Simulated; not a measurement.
# LiTaO3 (R3c): Sb_O, q = −1, part 2 of 2

Aim: the structure, spin and electronic states of Sb_O in LiTaO3 (R3c) with charge −1. The model is a cell of 80 host atoms with 1 O taken out and 1 Sb put in.

Plane-wave PAW DFT, PBEsol; relaxation and single points of a defect supercell at fixed charge in a uniform background.

So far: Set-up; Geometry, PBEsol.

**3. Levels and charges at this geometry**

Level of this step: plane-wave PAW DFT, PBEsol; single point of a charged defect supercell on the structure relaxed with PBEsol.

The relaxed structure is kept and the sampling changed to a 2×2×2 shifted mesh. This run also reports how far each state near the gap is spread.

The sampling is now a 2×2×2 shifted mesh.

qm1.point/input.yaml

```yaml
crystal:
  checkpoint: "../qm1.relax.run"
  host: checkpoint
total_charge: -1
basis:
  ecutwfc: 420
  xc_grid: 2
hamiltonian:
  xc: pbesol
kpoints:
  mp_grid: { grid: [2, 2, 2], shift: [0.5, 0.5, 0.5] }
scf:
  occupations: { method: fermi_dirac, width: 0.01 }
  max_iter: 100
output:
  forces: true
  eigenvalues: true
  charged_corrections:
    epsilon: [5.06, 5.06, 5.17]
    static_epsilon: [42.66, 42.66, 37.55]
    defect_position: [0.682271, 0.362498, 0.558533]
  eigenstates: { localisation: true }
  populations: true
  band_densities: [{ bands: [v1, v1] }, { bands: [c1, c1] }]
  write_density: true
  write_potential: true
  volumetric_format: npy
  elf: true
checkpoint:
  read: "../qm1.relax.run"
  write: "../qm1.point.run"
  compress: false
  write_wavefunctions: false
  write_every: 100000
```

Command:

```sh
$ dft run input.yaml --threads 4 --pin off --max-ram 7536MiB --backend cpu --events-out ev --progress --plain --runs-dir out
```

Numbers of over 12 decimals in the logs are rounded to 6 here.

Output:

```text
[...]
crystal.checkpoint: the structure is that of <dir>, a `relax` run, at its step 23: its result, under pbesol at a charge of -1 e; 80 atoms read, 0 with a starting moment; crystal.structure_sha256 for this input is
[...]
Crystal: 80 atoms, lattice volume = 840.170 Å³
Basis set: ecut = 420 eV, 16399 PW (Γ), exchange–correlation on 150×150×150 points (8 copies of the dense FFT grid, shifted against one another)
Bands: 357, of which v1, the nominal top of the filled ones, is band 277 counted from 1 (276 counted from 0)
Symmetry: 1 space group operations
[...]
k-points: 4 of 8 (time reversal used)
[...]
Stability of the state it starts from, as read at its close in the unpolarized treatment: not read negative (Ritz values of 1 − χ₀K, real part plus size of imaginary part, from 1.1 to 1.3, by its mixing steps under no symmetry)
[...]
iter 1 solved again at ethr=6.13e-7 eV; its pass at ethr=3.10e-3 eV (dr2=3.40e-3 eV) is discarded
[...]
SCF iter   7: F=-192999.246559 eV  HF=-192999.246559 eV  |F-HF|=9.20e-9  |Δ(HF+E_count)|=   6.30e-8  Δρ=1.83e-6  dr2=3.99e-8  ethr=1.81e-11  ⟨swp⟩=11.0  Hψ=8276  notcnv=0
SCF 1 converged in 7 iterations: F = -192999.246559 eV  dr2 = 3.99e-8
[...]
SCF converged after 7 iterations
Free energy (F): -192999.246559 eV
[...]
Internal energy: -192999.246559 eV  (E = F + TS)
E sigma→0 (E₀):  -192999.246559 eV
Fermi energy:    11.248494 eV
[...]
--- Forces (eV/Å), atoms counted from 1 ---
  atom   1  Li     0.00539597    -0.00202371     0.00648301
  atom   2  Li     0.00074386     0.00107301     0.00771686
  atom   3  Ta     0.01773111    -0.00657858    -0.04157280
  [... 11 atoms left out ...]
  atom  15  O     -0.04347151     0.00037512     0.03635334
  [... 21 atoms left out ...]
  atom  37  O      0.00108375    -0.01335602     0.01276707
  [... 13 atoms left out ...]
  atom  51  Li    -0.00616051    -0.00653572     0.00430192
  [... 2 atoms left out ...]
  atom  54  Ta     0.00136114     0.04336013    -0.09116713
  atom  55  O     -0.00216942    -0.00264329     0.04520124
  atom  56  Sb    -0.00183572    -0.00784272    -0.00058706
  [... 1 atom left out ...]
  atom  58  O      0.02374285    -0.01394456     0.06922660
  atom  59  O      0.02031795     0.00852930     0.00680067
  [... 8 atoms left out ...]
  atom  68  O     -0.00139660    -0.01700677     0.01544978
  [... 12 atoms left out ...]
  max |Σ_I F_I| component: 1.11e-4 eV/Å
[...]
F Makov-Payne    = n/a  (the rows are of the electrons' constant alone; dft place-levels tells what screens the charge)
[...]
--- Band table (eV) ---
[...]
[... further k-points left out ...]
--- Löwdin populations: 80 sites ---
  site symbol       q [e]
     0     Li      2.2839
     1     Li      2.2861
     2     Ta     11.6185
  [... 11 atoms left out ...]
    14      O      6.7354
  [... 21 atoms left out ...]
    36      O      6.7242
  [... 13 atoms left out ...]
    50     Li      2.3011
  [... 2 atoms left out ...]
    53     Ta     11.5010
    54      O      6.7177
    55     Sb     15.3570
  [... 1 atom left out ...]
    57      O      6.7380
    58      O      6.7449
  [... 8 atoms left out ...]
    67      O      6.7470
  [... 12 atoms left out ...]
  spilling = 0.005388 (of n_electrons = 554.000000)
--- Band densities, each state counted as filled ---
  window                                       electrons  max residual (eV)  cut levels
  bands: [v1, v1]                               2.000000             3.3e-9           0
  bands: [c1, c1]                               2.000000             7.3e-5           0
```

The job ended after 88 s (4 threads of Arm Neoverse V2, shared host; peak memory 5.1 GiB).

The column dr2 measures how far the density is from self-consistency, as an energy; F and HF (Harris–Foulkes) agree once it is small.

Under PBEsol at a 2×2×2 shifted mesh the largest force component on this structure is 0.13 eV/Å, so it isn't at rest in these settings.

From eigenstates.tsv, first k-point; energies on the run's zero. The participation number counts the atoms that a state is spread over, of 80; bands count from 0.

```csv
spin,band,energy (eV),occupation,participation,largest share on,share
both,271,7.995,2.00,21.1,O46,0.12
both,272,8.017,2.00,19.4,O57,0.13
both,273,8.097,2.00,11.2,O36,0.22
both,274,9.957,2.00,7.1,Sb56,0.33
both,275,10.058,2.00,7.2,Sb56,0.31
both,276,10.598,2.00,7.4,Sb56,0.33
both,277,11.886,0.00,23.8,Ta64,0.09
both,278,11.962,0.00,25.9,Ta33,0.08
both,279,12.039,0.00,30.4,Ta53,0.07
both,280,12.064,0.00,30.8,Ta23,0.07
both,281,12.203,0.00,29.6,Ta54,0.10
```

Under PBEsol at the first k-point of a 2×2×2 shifted mesh, the highest filled state is spread over 7 of 80 atoms, and the lowest empty one, 1.29 eV above it, is spread over 24 of 80 atoms.

Valence electrons by atom (Löwdin), nearest atoms first, with the excess over far atoms of the same element, which can also hold differences between inequivalent host sites (the log counts sites from 0):

```csv
atom,distance from the centre (Å),electrons,excess
Sb56,1.05,15.357,-
Ta3,2.13,11.618,0.254
Ta54,2.19,11.501,0.137
Li51,2.50,2.301,0.017
O58,2.63,6.738,0.001
O59,2.80,6.745,0.008
O37,2.80,6.724,-0.012
O15,2.86,6.735,-0.001
```

Smooth density of the highest filled band in the ac plane at fractional y = 0.362, through the centre, with atoms of Li and O and Sb within 0.45 Å of it.

Values in Å⁻³, 13 rows by 16 columns, each cell a mean:
```
0.00 0.00 0.00 0.00 0.00 0.00 0.00 0.00 0.00 0.00 0.00 0.00 0.00 0.00 0.00 0.00
0.00 0.00 0.00 0.00 0.00 0.00 0.00 0.00 0.00 0.00 0.00 0.00 0.00 0.00 0.00 0.00
0.00 0.00 0.00 0.00 0.00 0.00 0.00 0.00 0.00 0.00 0.00 0.00 0.00 0.00 0.00 0.00
0.00 0.00 0.00 0.00 0.00 0.00 0.00 0.00 0.00 0.00 0.00 0.00 0.00 0.00 0.00 0.00
0.00 0.00 0.00 0.00 0.01 0.01 0.00 0.00 0.01 0.00 0.00 0.01 0.01 0.00 0.00 0.00
0.00 0.00 0.00 0.00 0.00 0.00 0.00 0.01 0.02 0.04 0.01 0.01 0.03 0.01 0.01 0.01
0.00 0.00 0.00 0.00 0.00 0.00 0.00 0.00 0.01 0.04 0.04 0.01 0.05 0.09 0.03 0.00
0.00 0.00 0.00 0.00 0.00 0.00 0.00 0.00 0.00 0.01 0.02 0.02 0.03 0.09 0.10 0.02
0.01 0.00 0.00 0.00 0.00 0.00 0.00 0.00 0.00 0.00 0.00 0.01 0.00 0.03 0.06 0.03
0.00 0.00 0.00 0.00 0.00 0.00 0.00 0.00 0.00 0.00 0.00 0.00 0.00 0.00 0.01 0.01
0.00 0.00 0.00 0.00 0.00 0.00 0.00 0.00 0.00 0.00 0.00 0.00 0.00 0.00 0.00 0.00
0.00 0.00 0.00 0.00 0.00 0.00 0.00 0.00 0.00 0.00 0.00 0.00 0.00 0.00 0.00 0.00
0.00 0.00 0.00 0.00 0.00 0.00 0.00 0.00 0.00 0.00 0.00 0.00 0.00 0.00 0.00 0.00
```
Columns run along a (10.9 Å), rows up along c (10.9 Å). Atoms in or near the plane, at fractional coordinates: Li at (0.39, 0.38), O at (0.16, 0.08), Li at (0.40, 0.89), O at (0.42, 0.61), O at (0.18, 0.56), O at (0.68, 0.07), Li at (0.88, 0.90), Sb at (0.78, 0.46).

Smooth density of the lowest empty band in the ac plane at fractional y = 0.362, through the centre, with atoms of Li and O and Sb within 0.45 Å of it.

Values in units of 1e-2 Å⁻³, 13 rows by 16 columns, each cell a mean:
```
0.1 0.4 0.4 0.1 0.0 0.0 0.0 0.0 0.0 0.1 0.0 0.0 0.0 0.0 0.0 0.1
0.0 0.1 0.1 0.1 0.0 0.0 0.0 0.0 0.0 0.0 0.0 0.0 0.0 0.0 0.0 0.0
0.1 0.4 0.3 0.5 0.2 0.0 0.0 0.0 0.0 0.0 0.0 0.0 0.0 0.0 0.0 0.0
0.1 0.5 1.2 1.0 0.8 0.1 0.0 0.0 0.1 0.2 0.3 0.3 0.1 0.0 0.0 0.1
0.5 0.2 0.7 0.7 0.8 0.2 0.4 0.3 0.4 0.2 0.2 0.2 0.2 0.1 0.1 0.3
0.4 0.4 0.5 0.8 0.2 0.1 0.4 0.2 0.6 0.4 0.1 0.0 0.1 0.1 0.0 0.1
0.1 0.4 0.2 0.4 0.2 0.0 0.0 0.0 0.1 0.2 0.1 0.0 0.1 0.1 0.1 0.0
0.0 0.1 0.2 0.0 0.0 0.0 0.0 0.0 0.0 0.1 0.1 0.1 0.1 0.2 0.3 0.1
0.1 0.0 0.1 0.1 0.0 0.0 0.0 0.0 0.0 0.0 0.0 0.1 0.1 0.2 0.3 0.1
0.1 0.4 0.9 0.4 0.1 0.0 0.0 0.0 0.0 0.0 0.1 0.3 0.4 0.1 0.1 0.1
0.1 0.2 1.2 1.4 0.2 0.0 0.0 0.0 0.0 0.0 0.0 0.1 0.2 0.1 0.1 0.1
0.2 0.1 0.4 0.2 0.1 0.0 0.1 0.0 0.1 0.0 0.1 0.1 0.1 0.0 0.1 0.3
0.4 0.6 0.3 0.2 0.0 0.0 0.0 0.1 0.0 0.1 0.0 0.1 0.0 0.0 0.0 0.1
```
Columns run along a (10.9 Å), rows up along c (10.9 Å). Atoms in or near the plane, at fractional coordinates: Li at (0.39, 0.38), O at (0.16, 0.08), Li at (0.40, 0.89), O at (0.42, 0.61), O at (0.18, 0.56), O at (0.68, 0.07), Li at (0.88, 0.90), Sb at (0.78, 0.46).

Valence density in the ac plane at fractional y = 0.362, through the centre, with atoms of Li and O and Sb within 0.45 Å of it. It is the smooth field of the valence electrons, not physical close to the nuclei.

Ten steps, logarithmic in the rise over the least value, from '_' (0 e/Å³) to '@' (11 e/Å³), each cell a mean:
```
..........::::::::..__..................::::----::::----......
..::::::....__________==**++......::::::............++##**::__
..::--==--::..________::**##==....--====--::..______--####==__
..::--++++==::..________..==--....::++****==::________..--::__
__..::==++++==::__________________..--++**++--::______________
____..::======--..__________________..--======::..____________
____....::--==--::........____________..::----::::::::....____
__....::::------::::--==--::..________....::::::::::--==--::..
....::==++++--::::--==****++--..............::....::==++**++--
--::--++##%%##==::::--**####++--::....::::::::::....--++****++
--::::==**%%%%##==..::--++**++==::::::::----==----::..::==++==
::::::::==**##**==::....::------::::::----++**##++--::....::::
........::::--==--::................::::--++%%@@@@**--::..__..
__..::::::..........::++**--__........::::--**@@@@%%++--....__
__..--====--::..____..++##**::..::::--::::::--++****++--::..__
__..--++****==::________--==::..::--====--::::::--==----::..__
__..::--++**++--..______________..::--====--::::::::::::....__
____..::--====--::..______________..::--======::........______
__......::::----::........________....::--====--::::::....____
....::------::::::::::--::::..__....::::--------::------::....
..::==**##**==::::::--==++==--::..::==++++==--::::--++**++==::
::::--**%%%%##==::..::==****++--::::==##%%%%**--..::==**##**==
--::::==##%%%%++--....::==**++==--::--++%%%%##++::..::==++**==
::::::::--++**++--..__..::------::::::--++****++--......::----
```
Columns run along a (10.9 Å), rows up along c (10.9 Å). Atoms in or near the plane, at fractional coordinates: Li at (0.39, 0.38), O at (0.16, 0.08), Li at (0.40, 0.89), O at (0.42, 0.61), O at (0.18, 0.56), O at (0.68, 0.07), Li at (0.88, 0.90), Sb at (0.78, 0.46).

**4. Outcome**

- charge: −1
- total moment: none, the run has no spin polarisation
- energy gained in the first finished relaxation of this state as set up: 16.34 eV, from the randomly displaced start
- largest displacement from the ideal sites: 1.20 Å
- neighbours of Sb56: Li 2.44, Ta 2.63, Li 2.73, Ta 2.75, O 2.80, O 2.82 Å
- move of Sb56 off its site: 1.05 Å
- highest filled state at the first k-point: spread over 7 of 80 atoms
- lowest empty state at the first k-point: 1.29 eV above it, spread over 24 of 80 atoms

**Reading.** At charge −1 the cell relaxes by 16.34 eV from its start (a figure that depends in part on that start) in its first finished relaxation; after the last one (PBEsol) atoms stand up to 1.20 Å from the ideal sites; at the first k-point the highest filled state is spread over 7 of 80 atoms and the lowest empty one lies 1.29 eV above it. The energy fell by 16.342 eV from the randomly displaced start; against the sites as typed, Li42 ends farthest off, by 1.20 Å. Sb56 ends 1.05 Å from where it was put, so the defect's name tells the start alone. Limits: PBEsol makes the gap too small and tends to spread out bound carriers; spin–orbit coupling, which can matter with heavy atoms, is left out; force components of up to 0.13 eV/Å remain in a run at the final settings.

[Logs are printed without paths, hosts, clocks, repeated set-up lines and the standing remarks that a program may print on its own settings, such as how far it seeks lower states.]

[Hosts, paths, dates, database ids (printed as entryN), source tags and the programs' standing remarks are cut or masked in the printed files.]

[A defect's name tells the site on which it was built; relaxed atoms can leave that site.]

[For some hosts the program warned that the k-mesh of the response run may be too coarse for force constants and the static dielectric constant; such warnings are not shown here.]
